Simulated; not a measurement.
# Preparing NaYS2 (R-3m) as a host crystal

Aim: the runs on the perfect crystal NaYS2 (R-3m) that a defect calculation needs first.

Method: plane-wave PAW DFT, LDA; relaxation of the host's cell and atoms, in the first sound run; inputs show where later runs differ.

**1. The starting structure**

It takes space group R-3m (No. 166, trigonal). The conventional cell has a = 3.976 Å, b = 3.976 Å, c = 19.803 Å, α = 90.00°, β = 90.00°, γ = 120.00°. Nearest to Na lie 6 S at 2.91 Å. Nearest to Y lie 6 S at 2.75 Å. Nearest to S lie 3 Y at 2.75 Å and 3 Na at 2.91 Å. Farther neighbours and most contacts between anions are not listed.

**2. Host cell relaxation**

Cell and atoms are relaxed together, until forces and stress fall under their thresholds.

Contents of cell/input.yaml:

```yaml
crystal:
  lattice:
    - [1.9877603, 1.147634, 6.6008598]
    - [-1.9877603, 1.147634, 6.6008598]
    - [0.0, -2.2952679, 6.6008598]
  atoms:
    - { symbol: Na, position: [1.0, 0.0, 0.0] }
    - { symbol: "Y", position: [0.5, 0.5, 0.5] }
    - { symbol: S, position: [0.24291587, 0.24291587, 0.24291587] }
    - { symbol: S, position: [0.75708413, 0.75708413, 0.75708413] }
basis:
  ecutwfc: 420
  xc_grid: 2
hamiltonian:
  xc: lda
kpoints:
  mp_grid: { grid: [8, 8, 8] }
scf:
  occupations: { method: fixed }
  max_iter: 100
relax:
  f_tol: 0.005
  max_steps: 60
  cell: {}
output:
  forces: true
  stress: true
checkpoint:
  write: "../cell.run"
  compress: false
  write_wavefunctions: false
  write_every: 100000
```

Run with:

```bash
$ dft run input.yaml --threads 8 --pin off --max-ram 13189MiB --backend cpu --events-out ev --progress --plain --runs-dir out
```

Numbers of over 12 decimals in the logs are rounded to 6 here.

Log:

```text
[... repeated set-up lines and file paths are left out, and long positions are rounded to six places ...]
basis.fft_grid_basis auto: the FFT boxes are laid along the combinations [[1, 0, -1], [0, 1, -1], [0, 0, 1]] of the cell's own vectors, 3.976, 3.976 and 6.989 Å long. The dense box has 27×27×48 points. [...]
Engine: dft, aarch64-unknown-linux-gnu
Pseudopotentials: kind: paw
Pseudopotential: Na, paw, valence charge 9, recommended cutoff 420 eV (normal), Na.paw
Pseudopotential: Y, paw, valence charge 11, recommended cutoff 420 eV (normal), Y.paw
Pseudopotential: S, paw, valence charge 6, recommended cutoff 420 eV (normal), S.paw
Functional definition: SPW92
  exchange = slater_x
  correlation = pw_c
Crystal: 4 atoms, lattice volume = 90.348 Å³
Basis set: ecut = 420 eV, 1775 PW (Γ), FFT grids on a1−a3, a2−a3, a3, exchange–correlation on 54×54×96 points (8 copies of the dense FFT grid, shifted against one another)
Bands: 20, of which v1, the nominal top of the filled ones, is band 16 counted from 1 (15 counted from 0)
Symmetry: 12 space group operations
Space group: R-3m (ITA 166), of the structure as read, at distance tolerance 4.5e-5 Å
k-points: 65 of 512
Non-local potential: Na, projectors of the file, l = 0: 3, l = 1: 2, l = 2: 1
Non-local potential: Y, projectors of the file, l = 0: 3, l = 1: 2, l = 2: 2, l = 3: 1
Non-local potential: S, projectors of the file, l = 0: 2, l = 1: 2, l = 2: 2
PAW form: soft (Blöchl's): semilocal exchange-correlation on the pseudo side does not see the compensation charge
PAW frozen core: Na, regenerated for the run's functional, and the local potential with it (the file was generated under x = pbe(κ = 0.804, μ = 0.219515), c = pbe(β = 0.066725))
PAW frozen core: Y, regenerated for the run's functional, and the local potential with it (the file was generated under x = pbe(κ = 0.804, μ = 0.219515), c = pbe(β = 0.066725))
PAW frozen core: S, regenerated for the run's functional, and the local potential with it (the file was generated under x = pbe(κ = 0.804, μ = 0.219515), c = pbe(β = 0.066725))
PAW one-centre angular grid: Na, 110 points (default); XC on 64 Gauss nodes
PAW one-centre angular grid: Y, 590 points (default); XC on 64 Gauss nodes
PAW one-centre angular grid: S, 110 points (default); XC on 64 Gauss nodes
Initial density: superposition of atomic densities (neutral atoms: chi_scale 0, normalization atom), corrected by the library's trained network
Initial wavefunctions: pseudopotential atomic-orbital guess
Functional: x = slater, c = lda
SCF iter   1: F=—  HF=-6958.867894 eV  |F-HF|=—  |Δ(HF+E_count)|=         —  Δρ=6.70e-3  dr2=3.75e-2  ethr=1.77e-3  ⟨swp⟩=5.3  Hψ=5521  notcnv=0  defer=97
preconditioner: auto → Resta (q_TF=auto, 2.295 Å⁻¹)  ε∞=4.7  [insulator: Δε(μ)=2.022 eV  Ē_g=8.092 eV  n_scr=22 (ndim 8)  ℏωp=15.6 eV  f_vac=0.001  ε∞_Penn≈4.7]
SCF iter   2: F=—  HF=-6958.855190 eV  |F-HF|=—  |Δ(HF+E_count)|=   1.27e-2  Δρ=3.00e-3  dr2=6.44e-3  ethr=1.17e-4  ⟨swp⟩=2.3  Hψ=2736  notcnv=0  defer=125
SCF iter   3: F=—  HF=-6958.853497 eV  |F-HF|=—  |Δ(HF+E_count)|=   1.69e-3  Δρ=8.10e-4  dr2=5.43e-4  ethr=2.01e-5  ⟨swp⟩=2.3  Hψ=1927  notcnv=0  defer=130
SCF iter   4: F=—  HF=-6958.853399 eV  |F-HF|=—  |Δ(HF+E_count)|=   9.82e-5  Δρ=1.04e-4  dr2=1.05e-5  ethr=1.70e-6  ⟨swp⟩=2.2  Hψ=1637  notcnv=0  defer=113
SCF iter   5: F=—  HF=-6958.853401 eV  |F-HF|=—  |Δ(HF+E_count)|=   1.84e-6  Δρ=3.75e-5  dr2=1.47e-6  ethr=3.27e-8  ⟨swp⟩=2.0  Hψ=2212  notcnv=0  defer=1
SCF iter   6: F=-6958.853401 eV  HF=-6958.853401 eV  |F-HF|=4.40e-8  |Δ(HF+E_count)|=   3.69e-8  Δρ=7.19e-6  dr2=6.07e-8  ethr=3.13e-10  ⟨swp⟩=3.2  Hψ=5326  notcnv=0
SCF 1 converged in 6 iterations: F = -6958.853401 eV  dr2 = 6.07e-8
  greatest PAW one-centre occupation: 0.999 electrons in one spin orbital (limit 2), on the Na atom at site 0 (counted from 0), in its partial waves of l = 0
relax step   1: F+E_penalty+E_count = -6958.85340099 eV  Δ(F+E_penalty+E_count) = +0.000e0 eV  max|allowed force component| = 2.401e-1 eV/Å  Δτ_max = 0.0000 Å  P = -3.564 GPa  Ω = 90.348 Å³  (6 SCF iters, dr2 threshold 1.00e-7 eV, accepted)
[... the SCF cycles and remarks between the steps are left out from here to the last step ...]
relax step   2: F+E_penalty+E_count = -6958.82810009 eV  Δ(F+E_penalty+E_count) = +2.530e-2 eV  max|allowed force component| = 8.348e-1 eV/Å  Δτ_max = 0.0539 Å  P = +4.084 GPa  Ω = 82.667 Å³  energy of the carried Pulay correction = +2.434e-4 eV  (6 SCF iters, dr2 threshold 4.00e-7 eV, rejected (line search))
relax step   3: F+E_penalty+E_count = -6958.90869279 eV  Δ(F+E_penalty+E_count) = -5.529e-2 eV  max|allowed force component| = 7.808e-2 eV/Å  Δτ_max = 0.0124 Å  P = -1.000 GPa  Ω = 86.307 Å³  energy of the carried Pulay correction = +1.254e-4 eV  (9 SCF iters, accepted)
relax step   4: F+E_penalty+E_count = -6958.91280102 eV  Δ(F+E_penalty+E_count) = -4.108e-3 eV  max|allowed force component| = 3.653e-2 eV/Å  Δτ_max = 0.0011 Å  P = +0.148 GPa  Ω = 84.809 Å³  energy of the carried Pulay correction = +1.734e-4 eV  (5 SCF iters, dr2 threshold 4.00e-7 eV, accepted)
relax step   5: F+E_penalty+E_count = -6958.91298788 eV  Δ(F+E_penalty+E_count) = -1.869e-4 eV  max|allowed force component| = 4.566e-3 eV/Å  Δτ_max = 0.0038 Å  P = +0.006 GPa  Ω = 84.879 Å³  energy of the carried Pulay correction = +1.711e-4 eV  (4 SCF iters, dr2 threshold 1.45e-7 eV, accepted)
Initial wavefunctions: pseudopotential atomic-orbital guess (no wavefunctions were taken with the density)
iter 1 solved again at ethr=4.01e-6 eV; its pass at ethr=3.10e-3 eV (dr2=1.28e-3 eV) is discarded
SCF iter   1: F=—  HF=-6958.912799 eV  |F-HF|=—  |Δ(HF+E_count)|=         —  Δρ=3.05e-5  dr2=9.76e-8  ethr=4.01e-6  ⟨swp⟩=2.4  Hψ=8274  notcnv=0  defer=129
eigensolver tolerance schedule: the retry pair's looser diagonalisation over-reported the residual by 13145.18 of it (diagonalisation noise at an unbounded share of the residual, at the tolerance the schedule requests for it); [...]
SCF iter   2: F=—  HF=-6958.912800 eV  |F-HF|=—  |Δ(HF+E_count)|=   1.68e-6  Δρ=1.68e-5  dr2=4.04e-8  ethr=3.05e-10  ⟨swp⟩=2.9  Hψ=2705  notcnv=0  defer=85
SCF iter   3: F=—  HF=-6958.912800 eV  |F-HF|=—  |Δ(HF+E_count)|=   2.72e-8  Δρ=3.24e-6  dr2=7.24e-9  ethr=1.26e-10  ⟨swp⟩=2.0  Hψ=2205  notcnv=0  defer=85
SCF iter   4: F=—  HF=-6958.912800 eV  |F-HF|=—  |Δ(HF+E_count)|=  7.66e-10  Δρ=9.55e-7  dr2=1.10e-9  ethr=2.26e-11  ⟨swp⟩=2.6  Hψ=2037  notcnv=0  defer=85
SCF iter   5: F=—  HF=-6958.912800 eV  |F-HF|=—  |Δ(HF+E_count)|=  2.88e-10  Δρ=2.21e-7  dr2=5.01e-11  ethr=3.44e-12  ⟨swp⟩=2.0  Hψ=1806  notcnv=0  defer=85
SCF iter   6: F=-6958.912800 eV  HF=-6958.912800 eV  |F-HF|=2.73e-12  |Δ(HF+E_count)|=  6.37e-12  Δρ=4.64e-8  dr2=3.04e-12  ethr=1.00e-12  ⟨swp⟩=4.0  Hψ=4159  notcnv=0
SCF 6 converged in 6 iterations: F = -6958.912800 eV  dr2 = 3.04e-12
relax step   6: F+E_penalty+E_count = -6958.91280030 eV  Δ(F+E_penalty+E_count) = +1.876e-4 eV  max|allowed force component| = 4.563e-3 eV/Å  Δτ_max = 0.0000 Å  P = +0.008 GPa  Ω = 84.879 Å³  stress off target by 3.39e-2 GPa  SCF on the basis re-selected at this cell (its energy is not comparable with the rows above)  (6 SCF iters)
basis re-selected at this cell: Δ(F+E_penalty+E_count) = +1.876e-4 eV, ΔP = +0.002 GPa vs the last step (what re-selecting the basis moved, of the pressure what is left beyond the Pulay correction that the steps carried, after the strain that the cell walked [...]
SCF converged after 6 iterations
Free energy (F): -6958.912800 eV
Harris-Foulkes:  -6958.912800 eV  (|F-HF|=2.73e-12)
Internal energy: -6958.912800 eV  (E = F + TS)
E sigma→0 (E₀):  -6958.912800 eV
Fermi energy:    6.058544 eV
--- Per-component energies (eV) ---
  E_band       = -312.272836
  E_kinetic    = 644.960233
  E_local      = -2081.100361  (includes V_loc(G=0)·N_el)
  E_nonlocal   = 228.855197
  E_hartree    = 715.465929
  E_xc         = -405.809407
  E_vxc        = -428.110030  (∫ρ·V_xc dr)
  E_paw        = -4106.670379  (= ΣΔE_a)
  E_vpaw       = -107.809714  (= ΣTr[D̂ρ^β])
  E_aug_tail   = -0.000004  (compensation charges beyond the density's cutoff)
  E_ewald      = -1955.390878
  E_core_change = 0.776871  (= ΣΔE_core)
  E_smearing   = -0.000000  (= −TS)
  E_closure    = 0.000000  (closes the sum)
  Σ components = -6958.912800   (vs F -6958.912800, Δ=0.00e0)
--- Forces (eV/Å), atoms counted from 1 ---
  atom   1  Na     0.00000000    -0.00000000    -0.00000000
  atom   2  Y      0.00000000     0.00000000     0.00000000
  atom   3  S      0.00000000    -0.00000000    -0.00456307
  atom   4  S      0.00000000     0.00000000     0.00456307
  max |Σ_I F_I| component: 1.73e-18 eV/Å
--- Stress (GPa, compression-positive) ---
       -0.004894       0.000000       0.000000
        0.000000      -0.004894       0.000000
        0.000000       0.000000       0.033860
  P = ⅓ Tr σ = 0.0080 GPa (0.080 kbar)
--- Relaxed structure (5 steps of the walk, 4 accepted, 1 SCFs on fresh bases) ---
  F+E_penalty+E_count = -6958.91280030 eV   max|allowed force component| = 4.563e-3 eV/Å   (the final SCF, on the basis selected at the relaxed cell)
  cell:  # Å, volume = 84.8786 Å³
    - [1.948701, 1.125083, 6.452337]
    - [-1.948701, 1.125083, 6.452337]
    - [0, -2.250166, 6.452337]
  atoms:
    - { symbol: Na, position: [1.0, -1.6653345369377348e-16, 0.0] }
    - { symbol: Y, position: [0.500000, 0.500000, 0.5] }
    - { symbol: S, position: [0.243790, 0.243790, 0.243790] }
    - { symbol: S, position: [0.756210, 0.756210, 0.756210] }
```

Elapsed: 3.8 s, on 8 threads of Arm Neoverse V2, shared host; peak memory 0.51 GiB; 25 s of CPU time.

Relaxation path:

| step | energy less that of the first step (eV) | largest force component (eV/Å) | pressure (GPa) | volume (Å³) |
| --- | --- | --- | --- | --- |
| 1 | 0.0000 | 0.2401 | -3.56 | 90.35 |
| 2 | 0.0253 | 0.8348 | 4.08 | 82.67 |
| 3 | -0.0553 | 0.0781 | -1.00 | 86.31 |
| 4 | -0.0594 | 0.0365 | 0.15 | 84.81 |
| 5 | -0.0596 | 0.0046 | 0.01 | 84.88 |
| 6* | -0.0594 | 0.0046 | 0.01 | 84.88 |

Relaxation steps marked * repeat the geometry before them on a plane-wave basis chosen anew for their cell, so energy and pressure can jump there. Relaxation step 2 was tried and not accepted.

Forces are held to the 12 operations that the run works with; a distortion that breaks them can't arise in this run.

| conventional cell, symmetrised | before | after | change |
| --- | --- | --- | --- |
| a (Å) | 3.976 | 3.897 | -2.0 % |
| b (Å) | 3.976 | 3.897 | -2.0 % |
| c (Å) | 19.803 | 19.357 | -2.3 % |
| volume (Å³/atom) | 22.59 | 21.22 | -6.1 % |

The atoms that moved most (Å, as changes of fractional coordinates times the final cell):

| atom | dx | dy | dz | length |
| --- | --- | --- | --- | --- |
| S4 | 0.000 | 0.000 | -0.017 | 0.017 |
| S3 | 0.000 | 0.000 | 0.017 | 0.017 |

The relaxed structure:

```xyz
4
Lattice="1.9487 1.1251 6.4523 -1.9487 1.1251 6.4523 0.0000 -2.2502 6.4523" Properties=species:S:1:pos:R:3 pbc="T T T"
Na    1.9487    1.1251    6.4523
Y     0.0000    0.0000    9.6785
S     0.0000    0.0000    4.7191
S     0.0000    0.0000   14.6380
```

Numbers from this step:

- pressure: 0.008024 GPa

The relaxation ends with a largest force component of 0.0046 eV/Å and a pressure of 0.01 GPa.

[end of part 1 of 2]

[Logs are printed without paths, hosts, clocks, repeated set-up lines and the standing remarks that a program may print on its own settings, such as how far it seeks lower states.]

[Hosts, paths, dates, database ids (printed as entryN), source tags and the programs' standing remarks are cut or masked in the printed files.]

[Runs of the host that timed out are not shown.]

[For some hosts the program warned that the k-mesh of the response run may be too coarse for force constants and the static dielectric constant; such warnings are not always shown.]
